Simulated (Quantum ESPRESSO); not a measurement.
# Mg K ELNES/XANES of Mg (Fm-3m) from DFT, part 4 of 4

What does one-electron theory with a core hole give for the Mg K edge of Mg (Fm-3m)?

Quantum ESPRESSO 7.5; X-ray absorption near-edge structure, plane-wave PAW LDA, one-electron final states by a Lanczos continued fraction.

So far. Step 10 (Spectrum with XCH, other settings, Mg atom 1): The first core-hole run, which has the sound setting, is the one that is kept. Step 12 (Spectrum with FCH, Mg atom 1): The scaled spectrum changes by 3 % r.m.s. The highest intensity below 16 eV goes from 11.9 eV (1.36) to 12.2 eV (1.35).

This is not the structure that Mg takes at ambient pressure and room temperature (hexagonal, No. 194); it is a model or a phase of other conditions.

### Step 15. Spectrum with HCH, Mg atom 1

Changed against the first core-hole run: core hole from full to half.

The input, xspectra.in:

```
&input_xspectra
   calculation='xanes_dipole', edge='K'
   prefix='x', outdir='tmp', xiabs=1, xe0=3.5199
   xonly_plot=.false., x_save_file='xanes.sav'
   xniter=3000, xcheck_conv=20, xerror=0.005
   xcoordcrys=.false., xepsilon(1)=1, xepsilon(2)=0, xepsilon(3)=0
/
&plot
   xnepoint=413, xemin=-10, xemax=45, terminator=.true., cut_occ_states=.true.
   xgamma=0.4
/
&pseudos
   filecore='../Mg.wfc'
/
&cut_occ
   cut_desmooth=0.1, cut_stepl=0.05, cut_stepu=0.05, cut_ierror=1e-5
/
6 7 7 0 0 0
```

Started as:

```bash
$ OMP_NUM_THREADS=1 mpirun --oversubscribe --bind-to none -np 4 xspectra.x -nk 4 -in xspectra.in > xspectra.out
```

The log of the run:

```text
     [... banner and references ...]
Reading input_file

     calculation: xanes_dipole

     xepsilon  [cartesian coordinates]:   1.000000   0.000000   0.000000

     xonly_plot: FALSE
        => complete calculation: Lanczos + spectrum plot

     filecore (core-wavefunction file): ../Mg.wfc

     main plot parameters:
        cut_occ_states: TRUE
        gamma_mode:  constant
        -> using xgamma [eV]:  0.40
        xemin [eV]: -10.00
        xemax [eV]:  45.00
        xnepoint:  413
        xe0 [eV]:   3.519900 (energy zero read in input file)

[...]
Results of STEP 1 successfully written in x_save_file
     x_save_file name:
     ->  xanes.sav
     x_save_file version:  2

     ... End STEP 1 ...

     ... Begin STEP 2 ...

     The spectrum is calculated using the following parameters:
        xe0 [eV]:    3.5199
        the occupied states are elimintate from the spectrum
        xemin [eV]: -10.00
        xemax [eV]:  45.00
        xnepoint:  413
        constant broadening parameter [eV]:    0.400
        Core level energy [eV]:  -1303.
         (from electron binding energy of neutral atoms in X-ray data booklet)

     Cross-section successfully written in xanes.dat

     ... End STEP 2 ...

                                END JOB XSpectra
```

Wall time 5.6 min (4 MPI ranks of Intel Xeon Platinum 8488C (Sapphire Rapids), shared host); peak memory 0.1 GiB; 22 min of CPU time.

| E (eV) | first run | this run |
| --- | --- | --- |
| -2.0 | 0.05 | 0.05 |
| -1.0 | 0.10 | 0.09 |
| 0.0 | 0.38 | 0.33 |
| 1.0 | 0.67 | 0.57 |
| 2.0 | 0.75 | 0.61 |
| 3.0 | 0.86 | 0.67 |
| 4.0 | 0.92 | 0.72 |
| 5.0 | 1.02 | 0.83 |
| 6.0 | 1.16 | 0.98 |
| 7.0 | 1.22 | 1.16 |
| 8.0 | 0.99 | 1.07 |
| 9.0 | 1.03 | 0.98 |
| 10.0 | 1.03 | 1.00 |
| 11.0 | 1.12 | 1.00 |
| 12.0 | 1.36 | 1.31 |
| 13.0 | 1.32 | 1.29 |
| 14.0 | 1.16 | 1.36 |
| 15.0 | 1.20 | 1.35 |
| 16.0 | 1.00 | 1.25 |
| 17.0 | 0.96 | 1.16 |
| 18.0 | 0.86 | 1.04 |
| 19.0 | 0.83 | 0.96 |
| 20.0 | 0.72 | 0.93 |
| 21.0 | 0.64 | 0.75 |
| 22.0 | 0.53 | 0.66 |
| 23.0 | 0.47 | 0.53 |
| 24.0 | 0.38 | 0.40 |
| 25.0 | 0.42 | 0.37 |
| 26.0 | 0.55 | 0.43 |
| 27.0 | 0.97 | 0.68 |
| 28.0 | 1.41 | 1.15 |
| 29.0 | 1.38 | 1.25 |
| 30.0 | 1.49 | 1.45 |
| 31.0 | 1.32 | 1.51 |
| 32.0 | 1.12 | 1.25 |

Against the first run the r.m.s. difference is 15 %. Another feature, at 13.6 eV (1.40), becomes the highest below 16 eV; the one at 11.9 eV (1.36) is now at 12.3 eV (1.35).

### Step 16. Supercell without a hole, the energy reference

The cell and mesh change for the next run, so it gets a reference energy of its own.

The input, scf.in:

```
&control
   calculation='scf', prefix='x', pseudo_dir='../pp', outdir='tmp', tprnfor=.true.
/
&system
   ibrav=0, nat=3, ntyp=1, nbnd=7
   ecutwfc=40, ecutrho=220
   occupations='smearing', smearing='mv', degauss=0.015
/
&electrons
   conv_thr=3.0e-08, electron_maxstep=120
   mixing_beta=0.5
/
ATOMIC_SPECIES
Mg 1.0 Mg.lda-nx-kjpaw.UPF
CELL_PARAMETERS angstrom
  0.00000000 -2.24425600 -2.24425600
  0.00000000 -2.24425600 2.24425600
  -6.73276800 0.00000000 2.24425600
ATOMIC_POSITIONS crystal
Mg   0.00000000 0.00000000 0.00000000
Mg   0.66666667 0.33333333 0.33333333
Mg   0.33333333 0.66666667 0.66666667
K_POINTS automatic
8 8 8 0 0 0
```

Started as:

```bash
$ OMP_NUM_THREADS=1 mpirun --oversubscribe --bind-to none -np 4 pw.x -nk 4 -in scf.in > scf.out
```

The log of the run:

```text
     [... banner and references ...]
[banner, memory and clock lines left out]
Found identity + ( -0.3333  0.3333  0.3333) symmetry
     This is a supercell, fractional translations are disabled
     using ibrav=0 with symmetry is DISCOURAGED, use correct ibrav instead

     G-vector sticks info

     bravais-lattice index     =            0
     lattice parameter (alat)  =       5.9977  a.u.
     unit-cell volume          =     457.6833 (a.u.)^3
[...]
Forces acting on atoms (cartesian axes, Ry/au):

     atom    1 type  1   force =     0.00000000   -0.00000000    0.00000000
     atom    2 type  1   force =     0.00000116    0.00000000    0.00000000
     atom    3 type  1   force =    -0.00000116   -0.00000000    0.00000000

     Total force =     0.000002     Total SCF correction =     0.000010
     SCF correction compared to forces is large: reduce conv_thr to get better values

     XML data file, charge density, pseudopotentials, collected wavefunctions
[key lines of the parts left out:]
!    total energy              =     -95.70607881 Ry
the Fermi energy is     3.3687 ev
convergence has been achieved in   6 iterations
```

Run time: 4.7 s. Hardware: 4 MPI ranks; peak memory 0.08 GiB; 17 s of CPU time.

### Step 17. Supercell with XCH, Mg atom 1

A smaller cell brings the holes closer; here they are 3.2 Å apart.

Changed against the first core-hole run: supercell atoms from 6 to 3.

scf.in, as its differences from that of step 16:

```diff
@@ -4,3 +4,3 @@
 &system
-   ibrav=0, nat=3, ntyp=1, nbnd=7
+   ibrav=0, nat=3, ntyp=2, nbnd=8
    ecutwfc=40, ecutrho=220
@@ -13,2 +13,3 @@
 ATOMIC_SPECIES
+Mg0 1.0 Mg.lda-nx-kjpaw-1sch.UPF
 Mg 1.0 Mg.lda-nx-kjpaw.UPF
@@ -19,3 +20,3 @@
 ATOMIC_POSITIONS crystal
-Mg   0.00000000 0.00000000 0.00000000
+Mg0  0.00000000 0.00000000 0.00000000
 Mg   0.66666667 0.33333333 0.33333333
```

The log of the run:

```text
     [... banner and references ...]
[banner, memory and clock lines left out]
using ibrav=0 with symmetry is DISCOURAGED, use correct ibrav instead

     G-vector sticks info

     bravais-lattice index     =            0
     lattice parameter (alat)  =       5.9977  a.u.
     unit-cell volume          =     457.6833 (a.u.)^3
     number of atoms/cell      =            3
     number of atomic types    =            2
[...]
one-center paw contrib.   =     -76.30158202 Ry

     convergence has been achieved in   7 iterations

     Forces acting on atoms (cartesian axes, Ry/au):

     atom    1 type  1   force =    -0.00000000   -0.00000000    0.00000000
     atom    2 type  2   force =     0.01185819    0.00000000    0.00000000
     atom    3 type  2   force =    -0.01185819   -0.00000000    0.00000000

     Total force =     0.016770     Total SCF correction =     0.000071

     XML data file, charge density, pseudopotentials, collected wavefunctions
[key lines of the parts left out:]
!    total energy              =     -91.84523557 Ry
the Fermi energy is     4.0508 ev
```

Wall time 6 s (4 MPI ranks); peak memory 0.08 GiB.

### Step 18. Spectrum with XCH, Mg atom 1

Changed against the first core-hole run: supercell atoms from 6 to 3.

xspectra.in, as its differences from that of step 15:

```diff
@@ -2,3 +2,3 @@
    calculation='xanes_dipole', edge='K'
-   prefix='x', outdir='tmp', xiabs=1, xe0=3.5199
+   prefix='x', outdir='tmp', xiabs=1, xe0=4.0508
    xonly_plot=.false., x_save_file='xanes.sav'
@@ -17,2 +17,2 @@
 /
-6 7 7 0 0 0
+10 10 10 0 0 0
```

Started as:

```bash
$ OMP_NUM_THREADS=1 mpirun --oversubscribe --bind-to none -np 4 xspectra.x -nk 4 -in xspectra.in > xspectra.out
```

The log of the run:

```text
     [... banner and references ...]
Reading input_file

     calculation: xanes_dipole

     xepsilon  [cartesian coordinates]:   1.000000   0.000000   0.000000

     xonly_plot: FALSE
        => complete calculation: Lanczos + spectrum plot

     filecore (core-wavefunction file): ../Mg.wfc

     main plot parameters:
        cut_occ_states: TRUE
        gamma_mode:  constant
        -> using xgamma [eV]:  0.40
        xemin [eV]: -10.00
        xemax [eV]:  45.00
        xnepoint:  413
        xe0 [eV]:   4.050800 (energy zero read in input file)

[...]
Results of STEP 1 successfully written in x_save_file
     x_save_file name:
     ->  xanes.sav
     x_save_file version:  2

     ... End STEP 1 ...

     ... Begin STEP 2 ...

     The spectrum is calculated using the following parameters:
        xe0 [eV]:    4.0508
        the occupied states are elimintate from the spectrum
        xemin [eV]: -10.00
        xemax [eV]:  45.00
        xnepoint:  413
        constant broadening parameter [eV]:    0.400
        Core level energy [eV]:  -1303.
         (from electron binding energy of neutral atoms in X-ray data booklet)

     Cross-section successfully written in xanes.dat

     ... End STEP 2 ...

                                END JOB XSpectra
```

Wall time 2.2 min (4 MPI ranks); peak memory 0.12 GiB; 8.7 min of CPU time.

These settings depart from the first run's and aren't meant as converged.

The scaled spectrum changes by 11 % r.m.s. Another feature, at 5.6 eV (1.44), becomes the highest below 16 eV; the one at 11.9 eV (1.36) is now at 11.9 eV (1.26).

| E (eV) | first run | this run |
| --- | --- | --- |
| -2.0 | 0.05 | 0.05 |
| -0.5 | 0.16 | 0.14 |
| 1.0 | 0.67 | 0.70 |
| 2.5 | 0.79 | 0.76 |
| 4.0 | 0.92 | 1.11 |
| 5.5 | 1.10 | 1.42 |
| 7.0 | 1.22 | 1.11 |
| 8.5 | 0.98 | 1.02 |
| 10.0 | 1.03 | 1.25 |
| 11.5 | 1.28 | 1.20 |
| 13.0 | 1.32 | 1.12 |
| 14.5 | 1.22 | 1.08 |
| 16.0 | 1.00 | 1.03 |
| 17.5 | 0.91 | 0.85 |
| 19.0 | 0.83 | 0.84 |
| 20.5 | 0.65 | 0.61 |
| 22.0 | 0.53 | 0.48 |
| 23.5 | 0.42 | 0.33 |
| 25.0 | 0.42 | 0.50 |
| 26.5 | 0.74 | 1.07 |
| 28.0 | 1.41 | 1.40 |
| 29.5 | 1.47 | 1.49 |
| 31.0 | 1.32 | 1.20 |

### Step 19. With and without the hole

Both curves are counted from their own zero, so only the shift of weight within the empty states shows.

| E (eV) | no hole | XCH |
| --- | --- | --- |
| -2.0 | 0.04 | 0.05 |
| -1.0 | 0.07 | 0.10 |
| 0.0 | 0.22 | 0.38 |
| 1.0 | 0.53 | 0.67 |
| 2.0 | 0.51 | 0.75 |
| 3.0 | 0.59 | 0.86 |
| 4.0 | 0.60 | 0.92 |
| 5.0 | 0.71 | 1.02 |
| 6.0 | 0.84 | 1.16 |
| 7.0 | 1.09 | 1.22 |
| 8.0 | 1.04 | 0.99 |
| 9.0 | 0.97 | 1.03 |
| 10.0 | 0.92 | 1.03 |
| 11.0 | 1.04 | 1.12 |
| 12.0 | 1.15 | 1.36 |
| 13.0 | 1.24 | 1.32 |
| 14.0 | 1.51 | 1.16 |
| 15.0 | 1.39 | 1.20 |
| 16.0 | 1.44 | 1.00 |
| 17.0 | 1.52 | 0.96 |
| 18.0 | 1.08 | 0.86 |
| 19.0 | 1.24 | 0.83 |
| 20.0 | 1.09 | 0.72 |
| 21.0 | 0.88 | 0.64 |
| 22.0 | 0.85 | 0.53 |
| 23.0 | 0.64 | 0.47 |
| 24.0 | 0.45 | 0.38 |
| 25.0 | 0.36 | 0.42 |
| 26.0 | 0.39 | 0.55 |
| 27.0 | 0.56 | 0.97 |
| 28.0 | 0.93 | 1.41 |
| 29.0 | 1.11 | 1.38 |
| 30.0 | 1.27 | 1.49 |
| 31.0 | 1.49 | 1.32 |
| 32.0 | 1.37 | 1.12 |

With each curve scaled to its own mean, the area from −2 to 6 eV with the hole is 5.3 against 3.7, and the centre of weight from −1 to 20 eV moves by -1.4 eV: the hole pulls the absorber's empty states down.

### Step 20. Outcome

| Item | Value |
| --- | --- |
| absorber and edge | Mg K, atom 1 of the ground-state input (counted from 1) |
| surroundings | 12 Mg at 3.17 Å (cuboctahedral, site symmetry m-3m) |
| highest intensity below 16 eV | 11.9 eV above the zero, height 1.36 |
| photon energy of the zero, with the added terms | 1294.5 eV (raw 1307.4 eV; LDA puts this hole about 6 eV below PBE, itself good to a few eV) |

The Mg K edge of atom 1, with 12 Mg at 3.17 Å (cuboctahedral, site symmetry m-3m), has its highest intensity of the first 16 eV at 11.9 eV above the zero, near 1306 eV in photon energy (LDA puts this hole about 6 eV below PBE, itself good to a few eV), 1.4 times the mean level of the first 20 eV (Lorentzian half width 0.4 eV). With each curve scaled to its own mean, the area from −2 to 6 eV with the hole is 5.3 against 3.7, and the centre of weight from −1 to 20 eV moves by -1.4 eV: the hole pulls the absorber's empty states down. Changing the core hole to FCH alters the shape by 3 % r.m.s., so the result is insensitive to this choice. Changing the core hole from full to half alters the shape by 15 % r.m.s., a modest effect on the whole, though the highest intensity moves to 13.6 eV. A cell with holes 3.2 Å apart changes the curve by 11 % r.m.s. (11 % after the best shift). The holes are only 5.5 Å apart, so the shape is probably not converged with cell size; no larger cell was run here. The structure is a computed Materials Project entry and may be a hypothetical form.

[Banner, clock and machine lines of the logs are left out without a mark of their own.]

[Logs are printed without paths, hosts, clocks, repeated set-up lines and the standing remarks that a program may print on its own settings, such as how far it seeks lower states.]

[Hosts, paths, dates, database ids (printed as entryN), source tags and the programs' standing remarks are cut or masked in the printed files.]

[Lists of maxima count a maximum above −3 eV only where it reaches 4 % of the highest in the window and stands out from its surroundings by 2 % of it (1.5 % where it reaches 55 %); shoulders and weaker maxima are passed over, and of the rest the first, up to two pre-edge ones and the few strongest are named.]
